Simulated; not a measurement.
# The gap of Ag2S (P2_1/c): a ladder of methods and an error budget, part 2 of 3

The study climbs from cheap functionals to G0W0 on Ag2S (P2_1/c) and then asks what each convergence step is worth.

Density functionals, hybrids, G0W0, plane waves, PAW. Known limits of the many-body steps: not at the basis limit; d shell near the gap, gap tends to lie low; no spin-orbit coupling; coarse k mesh.

So far. Step 4 (HSE06): The gap stands +0.71 eV against LDA. Step 5 (PBE0): The gap stands +1.36 eV against LDA.

In doubt: one-shot GW on d or f shells is unsure (steps 7, 8, 9, 10, 11), so the values of those runs are not to be relied on; masses and optical values from hybrid runs of this build are listed as unsure (step 10), which bears on the screening that GW takes from such a start.

### Step 6. Dielectric tensor

The response to a uniform field gives ε∞, a yardstick for the screening that GW builds on its mesh.

This step: dielectric response by perturbation theory, LDA, plane waves, PAW.

Input file input.yaml:

```yaml
crystal:
  lattice:
    - [4.231, 0.0, 0.0]
    - [0.0, 6.93, 0.0]
    - [-2.9302236439, 0.0, 7.7552644279]
  atoms:
    - { symbol: Ag, position: [0.4562, 0.9831, 0.6925] }
    - { symbol: Ag, position: [0.5438, 0.4831, 0.8075] }
    - { symbol: Ag, position: [0.5438, 0.0169, 0.3075] }
    - { symbol: Ag, position: [0.4562, 0.5169, 0.1925] }
    - { symbol: Ag, position: [0.8535, 0.6787, 0.5638] }
    - { symbol: Ag, position: [0.1465, 0.1787, 0.9362] }
    - { symbol: Ag, position: [0.1465, 0.3213, 0.4362] }
    - { symbol: Ag, position: [0.8535, 0.8213, 0.0638] }
    - { symbol: S, position: [0.2388, 0.762, 0.8694] }
    - { symbol: S, position: [0.7612, 0.262, 0.6306] }
    - { symbol: S, position: [0.7612, 0.238, 0.1306] }
    - { symbol: S, position: [0.2388, 0.738, 0.3694] }
kpoints:
  mp_grid: { grid: [6, 4, 4] }
hamiltonian:
  xc: lda
scf:
  occupations: { method: fixed }
dielectric: {}
```

On the command line:

```bash
$ dft run input.yaml --threads 3 --pin off --max-ram 92160MiB --backend cuda --events-out ev --progress --plain --runs-dir out --devices 1 --max-vram 13GiB
```

Numbers of over 12 decimals in the logs are rounded to 6 here.

The program printed:

```text
GPUs: using 1 of 1 available (devices: 1).
[...]
GPU FFT provider: cuFFT
GPU libraries: cuBLAS 13.8.2, cuFFT 12.4.0, cuSOLVER 12.3.4
Crystal: 12 atoms, lattice volume = 227.391 Å³
Basis set: ecut = 420 eV, 4439 PW (Γ), exchange–correlation on 60×96×120 points (8 copies of the dense FFT grid, shifted against one another)
Bands: 106, of which v1, the nominal top of the filled ones, is band 88 counted from 1 (87 counted from 0)
Symmetry: 4 space group operations
k-points: 52 of 96 (irreducible under 1 space group operation, time reversal used)
[...]
GPU buffer pool allocated for 86400 grid points (all kernels)
[...]
SCF iter   1: F=—  HF=-63142.943516 eV  |F-HF|=—  |Δ(HF+E_count)|=         —  Δρ=1.28e-2  dr2=3.54e-1  ethr=1.77e-3  ⟨swp⟩=4.4  Hψ=16084  notcnv=0  defer=789
[...]
SCF iter  10: F=-63142.838791 eV  HF=-63142.838791 eV  |F-HF|=2.18e-11  |Δ(HF+E_count)|=  1.67e-10  Δρ=1.47e-7  dr2=6.50e-11  ethr=1.00e-12  ⟨swp⟩=8.4  Hψ=24262  notcnv=0
SCF 1 converged in 10 iterations: F = -63142.838791 eV  dr2 = 6.50e-11
[...]
the response reads at least the filled bands of the reference SCF and the lowest empty band at each k-point, and that SCF's band table does not vouch for those bands. The notice of the band table in this run's record says why
[...]
--- Band table (eV; the first three rows and the last of 52) ---
  k-point 0: bands = [... 84 lower, 10.9813, 11.1361, 11.6006, 11.6897, 12.2922, 12.5826, 14.0769, 14.5496, ... 14 higher]
  k-point 1: bands = [... 84 lower, 10.9671, 11.0791, 11.3665, 11.5542, 12.6468, 13.1302, 13.7649, 14.5688, ... 14 higher]
  k-point 2: bands = [... 84 lower, 10.9968, 10.9968, 11.4036, 11.4036, 13.1946, 13.1946, 14.0802, 14.0802, ... 14 higher]
  k-point 51: bands = [... 84 lower, 10.9995, 10.9995, 11.0714, 11.0714, 13.9327, 13.9327, 14.5624, 14.5625, ... 14 higher]
--- Dielectric response (ions clamped): 3 representative field directions + reference, inside a basis on a mesh of 896 k-points (Σ response iterations 18) ---
  ε∞ (high-frequency dielectric tensor):
       13.003621     0.000000    -0.103853
        0.000000    12.416166     0.000000
       -0.103853     0.000000    14.363251
  Born effective charges Z* (e; rows j = field, columns β = displacement):
    site 0:
         0.93529    0.22824   -0.16718
         0.38425    1.29826   -0.02641
        -0.23425    0.02859    1.10487
    site 1:
         0.93529   -0.22824   -0.16718
        -0.38425    1.29826    0.02641
[...]
site 2:
[...]
site 3:
[...]
site 4:
[...]
site 5:
[...]
site 6:
[...]
site 7:
[...]
site 8:
[...]
site 9:
[...]
site 10:
[...]
0.03818    0.23417   -2.48974
    site 11:
        -2.20433   -0.18794   -0.04746
        -0.00967   -2.25416    0.33279
         0.03818   -0.23417   -2.48974
  Z* charge neutrality: 7.655e-2 e pre-enforcement
  solved inside a basis spanned on kpoints, on 14×8×8 k-points, which do not settle them: ε∞ is read to err by 2.8e-1, Z* by 1.3e-1 e (field_mesh: kpoints solves on kpoints); Z* is corrected for what the basis lacks
[key lines of the parts left out:]
SCF converged after 10 iterations
Free energy (F): -63142.838791 eV
Fermi energy:    11.715218 eV
```

Run time: 5.3 min. Hardware: 1 × NVIDIA H100 80GB HBM3 (shared by 6 runs) with 3 threads of AMD EPYC 7R13 (Zen 3), shared host; peak memory 16 GiB; 12 min of CPU time.

Numbers from this step:

```yaml
stated_error_of_eps_infinity: 0.28
```

One over ε∞ averages 0.08, well under the quarter of exact exchange in PBE0, which by this rule of thumb may open the gap too far, though a start with so narrow a gap overstates ε∞.

High-frequency dielectric tensor:

```
13.00  0.00 -0.10
 0.00 12.42  0.00
-0.10  0.00 14.36
```

### Step 7. G0W0, 4×2×2 mesh, 171 empty bands, screening to 48 eV

Now the one-shot GW correction: screening in the RPA, then the self-energy of the levels asked for.

This step: G0W0 on LDA, plane waves, PAW.

input.yaml, as its differences from that of step 6:

```diff
@@ -19,3 +19,3 @@
 kpoints:
-  mp_grid: { grid: [6, 4, 4] }
+  mp_grid: { grid: [4, 2, 2] }
 hamiltonian:
@@ -24,2 +24,7 @@
   occupations: { method: fixed }
-dielectric: {}
+gw:
+  n_empty_bands: 171
+  ecut_chi: 48
+  qp_bands: [v4, c4]
+  qp_kpoints: band_edges
+  screening: { model: contour_deformation }
```

The program printed:

```text
GPUs: using 1 of 1 available (devices: 1).
[...]
GPU FFT provider: cuFFT
GPU libraries: cuBLAS 13.8.2, cuFFT 12.4.0, cuSOLVER 12.3.4
Crystal: 12 atoms, lattice volume = 227.391 Å³
Basis set: ecut = 420 eV, 4439 PW (Γ)
Bands: 106, of which v1, the nominal top of the filled ones, is band 88 counted from 1 (87 counted from 0)
Symmetry: 4 space group operations
[...]
k-points: 12 of 16
[...]
0    92     14.5540   -12.4678    -3.7045   -17.0565  0.7568    15.4575    15.4382  root
[...]
11    89     13.9360   -10.7578    -3.5418   -15.0906  0.7594    14.7426    14.7270  root
    11    90     13.9360   -10.7578    -3.5418   -15.0906  0.7594    14.7426    14.7270  root
    11    91     14.5671   -11.2588    -3.5570   -15.5822  0.7591    15.3496    15.3335  root
    11    92     14.5671   -11.2588    -3.5570   -15.5822  0.7591    15.3496    15.3335  root
[key lines of the parts left out:]
SCF converged after 8 iterations
Free energy (F): -63142.710619 eV
Fermi energy:    11.702115 eV
```

Wall time 18 s (1 × NVIDIA H100 80GB HBM3 (shared by 6 runs) with 3 threads); peak memory 1.5 GiB.

Numbers from this step:

* bands summed: 259
* RPA ε∞ on this mesh (eigenvalues): 15.94, 17.00, 24.19
* plane waves in the screening matrix: 173
* G0W0 gap on the mesh: 0.9565 eV
* k of the valence top: 0, 0, 0
* k of the conduction bottom: 0, 0, 0
* starting gap on the mesh: 0.5986 eV
* least direct G0W0 gap on the computed points: 0.9565 eV

The gap on the mesh goes from 0.60 eV to 0.96 eV, a correction of +0.36 eV. Between the two edge states, bare exchange in place of the xc potential would open the gap by 4.71 eV, and correlation takes back 4.36 eV. The start differs from the 0.57 eV found before because this mesh misses an edge.

### Step 8. G0W0, 4×2×2 mesh, 485 empty bands, screening to 96 eV

Bands and screening cutoff are moved together, since each hides the error of the other.

input.yaml, as its differences from that of step 7:

```diff
@@ -25,4 +25,4 @@
 gw:
-  n_empty_bands: 171
-  ecut_chi: 48
+  n_empty_bands: 485
+  ecut_chi: 96
   qp_bands: [v4, c4]
```

The program printed:

```text
GPUs: using 1 of 1 available (devices: 1).
[...]
GPU FFT provider: cuFFT
GPU libraries: cuBLAS 13.8.2, cuFFT 12.4.0, cuSOLVER 12.3.4
Crystal: 12 atoms, lattice volume = 227.391 Å³
Basis set: ecut = 420 eV, 4439 PW (Γ)
Bands: 106, of which v1, the nominal top of the filled ones, is band 88 counted from 1 (87 counted from 0)
Symmetry: 4 space group operations
[...]
k-points: 12 of 16
[...]
0    92     14.5540   -12.4678    -4.0700   -17.0565  0.7524    15.0921    15.0727  root
[...]
11    89     13.9360   -10.7578    -3.8964   -15.0906  0.7567    14.3825    14.3723  root
    11    90     13.9360   -10.7578    -3.8964   -15.0906  0.7567    14.3825    14.3723  root
    11    91     14.5671   -11.2588    -3.8944   -15.5822  0.7544    15.0046    14.9960  root
    11    92     14.5671   -11.2588    -3.8944   -15.5822  0.7544    15.0046    14.9960  root
[key lines of the parts left out:]
SCF converged after 8 iterations
Free energy (F): -63142.710619 eV
Fermi energy:    11.702115 eV
```

It took 27 s on 1 × NVIDIA H100 80GB HBM3 (shared by 6 runs) with 3 threads; peak memory 2.2 GiB; 45 s of CPU time.

This step gave:

| Quantity | Value |
| --- | --- |
| bands summed | 573 |
| RPA ε∞ on this mesh (eigenvalues) | 15.81, 16.89, 23.91 |
| plane waves in the screening matrix | 501 |
| G0W0 gap on the mesh | 0.9740 eV |
| k of the valence top | 0, 0, 0 |
| k of the conduction bottom | 0, 0, 0 |
| starting gap on the mesh | 0.5986 eV |
| least direct G0W0 gap on the computed points | 0.9740 eV |

Against the run with 4×2×2 mesh, 171 empty bands, screening to 48 eV, the gap moves by +0.017 eV.

### Step 9. G0W0, 4×2×2 mesh, 1045 empty bands, screening to 160 eV

input.yaml, as its differences from that of step 8:

```diff
@@ -25,4 +25,4 @@
 gw:
-  n_empty_bands: 485
-  ecut_chi: 96
+  n_empty_bands: 1045
+  ecut_chi: 160.0
   qp_bands: [v4, c4]
```

The program printed:

```text
GPUs: using 1 of 1 available (devices: 1).
[...]
GPU FFT provider: cuFFT
GPU libraries: cuBLAS 13.8.2, cuFFT 12.4.0, cuSOLVER 12.3.4
Crystal: 12 atoms, lattice volume = 227.391 Å³
Basis set: ecut = 420 eV, 4439 PW (Γ)
Bands: 106, of which v1, the nominal top of the filled ones, is band 88 counted from 1 (87 counted from 0)
Symmetry: 4 space group operations
[...]
k-points: 12 of 16
[...]
GPU buffer pool allocated for 86400 grid points (all kernels)
[...]
SCF iter   1: F=—  HF=-63142.806910 eV  |F-HF|=—  |Δ(HF+E_count)|=         —  Δρ=1.24e-2  dr2=3.24e-1  ethr=1.77e-3  ⟨swp⟩=4.2  Hψ=3539  notcnv=0  defer=177
[...]
SCF iter   8: F=-63142.710619 eV  HF=-63142.710619 eV  |F-HF|=8.72e-9  |Δ(HF+E_count)|=   8.73e-8  Δρ=3.22e-6  dr2=2.55e-8  ethr=5.68e-11  ⟨swp⟩=1.2  Hψ=3270  notcnv=0
SCF 1 converged in 8 iterations: F = -63142.710619 eV  dr2 = 2.55e-8
[...]
G₀W₀ screening: q 1/12
[... further progress lines ...]
[...]
SCF converged after 8 iterations
Free energy (F): -63142.710619 eV
[...]
Internal energy: -63142.710619 eV  (E = F + TS)
E sigma→0 (E₀):  -63142.710619 eV
Fermi energy:    11.702115 eV
[...]
--- Band table (eV; the first three rows and the last of 12) ---
  k-point 0: bands = [... 84 lower, 10.9912, 11.1481, 11.6108, 11.7021, 12.3007, 12.5837, 14.0798, 14.5540, ... 14 higher]
  k-point 1: bands = [... 84 lower, 11.0059, 11.0059, 11.4144, 11.4144, 13.2039, 13.2039, 14.0843, 14.0843, ... 14 higher]
  k-point 2: bands = [... 84 lower, 11.1654, 11.1654, 11.6221, 11.6221, 12.8144, 12.8144, 13.1964, 13.1964, ... 14 higher]
  k-point 11: bands = [... 84 lower, 11.0088, 11.0088, 11.0793, 11.0793, 13.9360, 13.9360, 14.5671, 14.5671, ... 14 higher]
[...]
0    85     10.9912   -24.4014     2.8469   -21.2644  0.7211    10.6970    10.7011  root
     0    86     11.1481   -26.4359     3.1616   -22.9916  0.7265    10.8617    10.8655  root
     0    87     11.6108   -26.0753     2.8010   -23.0236  0.7286    11.3574    11.3601  root
     0    88     11.7021   -25.4582     2.6547   -22.5647  0.7284    11.4610    11.4634  root
     0    89     12.3007   -20.3978    -1.6784   -22.2173  0.7416    12.4424    12.4419  root
     0    90     12.5837   -11.2782    -3.6438   -15.1823  0.7657    12.8465    12.8440  root
     0    91     14.0798   -10.3836    -3.9176   -14.5486  0.7586    14.3294    14.3270  root
     0    92     14.5540   -12.4678    -4.2265   -17.0565  0.7510    14.9221    14.9162  root
     1    85     11.0059   -24.1735     2.7603   -21.1338  0.7213    10.7225    10.7265  root
     1    86     11.0059   -24.1735     2.7603   -21.1338  0.7213    10.7225    10.7265  root
     1    87     11.4144   -25.3318     2.7938   -22.2729  0.7263    11.1461    11.1492  root
     1    88     11.4144   -25.3318     2.7938   -22.2729  0.7263    11.1461    11.1492  root
     1    89     13.2039   -14.1447    -3.2092   -17.5788  0.7492    13.4306    13.4288  root
     1    90     13.2039   -14.1447    -3.2092   -17.5788  0.7492    13.4306    13.4288  root
     1    91     14.0843   -10.7722    -4.0181   -15.0764  0.7555    14.3725    14.3704  root
     1    92     14.0843   -10.7722    -4.0181   -15.0764  0.7555    14.3725    14.3704  root
     2    85     11.1654   -24.1091     2.6505   -21.1935  0.7221    10.8992    10.9004  root
     2    86     11.1654   -24.1091     2.6505   -21.1935  0.7221    10.8992    10.9004  root
     2    87     11.6221   -24.8998     2.6246   -22.0200  0.7280    11.3641    11.3669  root
     2    88     11.6221   -24.8998     2.6246   -22.0200  0.7280    11.3641    11.3669  root
     2    89     12.8144   -11.5580    -3.5867   -15.4098  0.7632    13.0816    13.0795  root
     2    90     12.8144   -11.5580    -3.5867   -15.4098  0.7632    13.0816    13.0795  root
     2    91     13.1964   -13.9786    -3.4170   -17.6506  0.7520    13.4530    13.4513  root
     2    92     13.1964   -13.9786    -3.4170   -17.6506  0.7520    13.4530    13.4513  root
[...]
11    85     11.0088   -25.4329     2.9741   -22.1831  0.7219    10.7296    10.7332  root
    11    86     11.0088   -25.4329     2.9741   -22.1831  0.7219    10.7296    10.7332  root
    11    87     11.0793   -25.0443     2.8321   -21.9441  0.7233    10.8077    10.8111  root
    11    88     11.0793   -25.0443     2.8321   -21.9441  0.7233    10.8077    10.8111  root
    11    89     13.9360   -10.7578    -4.0438   -15.0906  0.7555    14.2285    14.2250  root
    11    90     13.9360   -10.7578    -4.0438   -15.0906  0.7555    14.2285    14.2250  root
    11    91     14.5671   -11.2588    -4.0436   -15.5822  0.7528    14.8491    14.8469  root
    11    92     14.5671   -11.2588    -4.0436   -15.5822  0.7528    14.8491    14.8469  root
```

It took 2.6 min on 1 × NVIDIA H100 80GB HBM3 (shared by 6 runs) with 3 threads; peak memory 4.4 GiB; 5 min of CPU time.

This step gave:

```yaml
bands_summed: 1133
rpa_eps_infinity_on_this_mesh_eigenvalues: 15.78, 16.85, 23.84
plane_waves_in_the_screening_matrix: 1043
q_points_in_the_mesh: 16
g0w0_gap_on_the_mesh: 0.9785 eV
k_of_the_valence_top: 0, 0, 0
k_of_the_conduction_bottom: 0, 0, 0
starting_gap_on_the_mesh: 0.5986 eV
z_at_the_valence_top: 0.7284
z_at_the_conduction_bottom: 0.7416
least_direct_g0w0_gap_on_the_computed_points: 0.9785 eV
```

Against the run with 4×2×2 mesh, 485 empty bands, screening to 96 eV, the gap moves by +0.005 eV.

Limits: finite bands, cutoff and mesh; d shell near the gap, gap tends to lie low; no spin-orbit coupling; coarse k mesh. v1 is the top filled band, c1 the lowest empty one. Levels before and after the correction, in eV, zero at the valence-band top of each column:

```
           conduction bottom  valence top
Kohn-Sham               0.60         0.00
     G0W0               0.98         0.00
```

```
           level  occupation  energy (eV)
Kohn-Sham   Γ v4           2       -0.711
Kohn-Sham   Γ v3           2       -0.554
Kohn-Sham   Γ v2           2       -0.091
Kohn-Sham   Γ v1           2        0.000
Kohn-Sham   Γ c1           0        0.599
Kohn-Sham   Γ c2           0        0.882
Kohn-Sham   Γ c3           0        2.378
Kohn-Sham   Γ c4           0        2.852
     G0W0   Γ v4           2       -0.762
     G0W0   Γ v3           2       -0.598
     G0W0   Γ v2           2       -0.103
     G0W0   Γ v1           2        0.000
     G0W0   Γ c1           0        0.978
     G0W0   Γ c2           0        1.381
     G0W0   Γ c3           0        2.864
     G0W0   Γ c4           0        3.453
```

The parts of the quasiparticle energy at the two band edges (eV; QP = start + Σx + Σc − Vxc):

```
       run               edge  start      Σx     Σc     Vxc     Z     QP
 259 bands        valence top  11.70  -25.46   3.18  -22.56  0.74  11.99
 259 bands  conduction bottom  12.30  -20.40  -1.18  -22.22  0.75  12.94
 573 bands        valence top  11.70  -25.46   2.84  -22.56  0.73  11.65
 573 bands  conduction bottom  12.30  -20.40  -1.49  -22.22  0.74  12.63
1133 bands        valence top  11.70  -25.46   2.65  -22.56  0.73  11.46
1133 bands  conduction bottom  12.30  -20.40  -1.68  -22.22  0.74  12.44
```

### Step 10. G0W0@HSE06, 4×2×2 mesh, 1045 empty bands, screening to 160 eV

The same correction from a different start measures what one shot leaves open.

This step: G0W0 on HSE06, plane waves, PAW.

input.yaml, as its differences from that of step 9:

```diff
@@ -21,3 +21,3 @@
 hamiltonian:
-  xc: lda
+  xc: hse06
 scf:
```

The program printed:

```text
GPUs: using 1 of 1 available (devices: 1).
[...]
GPU FFT provider: cuFFT
GPU libraries: cuBLAS 13.8.2, cuFFT 12.4.0, cuSOLVER 12.3.4
Crystal: 12 atoms, lattice volume = 227.391 Å³
Basis set: ecut = 420 eV, 4439 PW (Γ)
Bands: 106, of which v1, the nominal top of the filled ones, is band 88 counted from 1 (87 counted from 0)
Symmetry: 4 space group operations
[...]
k-points: 12 of 16
[...]
0    91     14.8367    -9.3688    -3.8577   -13.1266  0.8003    14.7366    14.7368  root
     0    92     15.4178    -8.9657    -3.8874   -12.7454  0.7952    15.3103    15.3100  root
[...]
11    89     14.7602    -9.7048    -3.9710   -13.5877  0.7960    14.6723    14.6721  root
    11    90     14.7602    -9.7048    -3.9710   -13.5877  0.7960    14.6723    14.6721  root
    11    91     15.3530   -10.1070    -3.9247   -13.9543  0.7928    15.2757    15.2755  root
    11    92     15.3530   -10.1070    -3.9247   -13.9543  0.7928    15.2757    15.2755  root
[key lines of the parts left out:]
Free energy (F): -64361.762063 eV
Fermi energy:    11.348755 eV
```

Wall time 5.1 min (1 × NVIDIA H100 80GB HBM3 (shared by 6 runs) with 3 threads); peak memory 4.7 GiB.

Numbers from this step:

* bands summed: 1133
* RPA ε∞ on this mesh (eigenvalues): 8.007, 8.930, 9.860
* plane waves in the screening matrix: 1043
* G0W0 gap on the mesh: 1.399 eV
* k of the valence top: 0, 0, 0
* k of the conduction bottom: 0, 0, 0
* starting gap on the mesh: 1.296 eV
* least direct G0W0 gap on the computed points: 1.399 eV

Against the run with 4×2×2 mesh, 1045 empty bands, screening to 160 eV on LDA, the gap moves by +0.42 eV, while the start moved by +0.70 eV.

### Step 11. G0W0@LDA, 4×2×2 mesh, 1045 empty bands, screening to 160 eV, plasmon pole

A plasmon pole stands in for the full frequency dependence of the screening; this run shows what that costs in accuracy.

This step: G0W0 on LDA, plane waves, PAW.

input.yaml, as its differences from that of step 10:

```diff
@@ -21,3 +21,3 @@
 hamiltonian:
-  xc: hse06
+  xc: lda
 scf:
@@ -29,2 +29,2 @@
   qp_kpoints: band_edges
-  screening: { model: contour_deformation }
+  screening: { model: godby_needs }
```

The program printed:

```text
GPUs: using 1 of 1 available (devices: 1).
[...]
GPU FFT provider: cuFFT
GPU libraries: cuBLAS 13.8.2, cuFFT 12.4.0, cuSOLVER 12.3.4
Crystal: 12 atoms, lattice volume = 227.391 Å³
Basis set: ecut = 420 eV, 4439 PW (Γ)
Bands: 106, of which v1, the nominal top of the filled ones, is band 88 counted from 1 (87 counted from 0)
Symmetry: 4 space group operations
[...]
k-points: 12 of 16
[...]
0    92     14.5540   -12.4678    -4.1764   -17.0565  0.8064    14.9675    14.9663  root
[...]
11    89     13.9360   -10.7578    -4.0249   -15.0906  0.8081    14.2443    14.2438  root
    11    90     13.9360   -10.7578    -4.0249   -15.0906  0.8081    14.2443    14.2438  root
    11    91     14.5671   -11.2588    -4.0167   -15.5822  0.8067    14.8743    14.8738  root
    11    92     14.5671   -11.2588    -4.0167   -15.5822  0.8067    14.8743    14.8738  root
[key lines of the parts left out:]
SCF converged after 8 iterations
Free energy (F): -63142.710619 eV
Fermi energy:    11.702115 eV
```

Elapsed: 2.6 min, on 1 × NVIDIA H100 80GB HBM3 (shared by 6 runs) with 3 threads; peak memory 5.2 GiB; 5 min of CPU time.

This step gave:

```yaml
bands_summed: 1133
plasmon_pole_fit_frequency: 32.67 eV
rpa_eps_infinity_on_this_mesh_eigenvalues: 15.78, 16.85, 23.84
plane_waves_in_the_screening_matrix: 1043
g0w0_gap_on_the_mesh: 1.004 eV
k_of_the_valence_top: 0, 0, 0
k_of_the_conduction_bottom: 0, 0, 0
starting_gap_on_the_mesh: 0.5986 eV
least_direct_g0w0_gap_on_the_computed_points: 1.004 eV
```

Against the run with 4×2×2 mesh, 1045 empty bands, screening to 160 eV, the gap moves by +0.03 eV.

[end of part 2 of 3]

[Paths, hosts, dates, memory and timing lines, banners, echoed tables and standing remarks are left out of the program output.]

[Logs are printed without paths, hosts, clocks, repeated set-up lines and the standing remarks that a program may print on its own settings, such as how far it seeks lower states.]

[Runs of the session that timed out or met a known fault of the program may be left out.]

[Cells called generated may have been cut or substituted from an entry of the Crystallography Open Database or the Materials Project.]

[Hosts, paths, dates, database ids (printed as entryN), source tags and the programs' standing remarks are cut or masked in the printed files.]
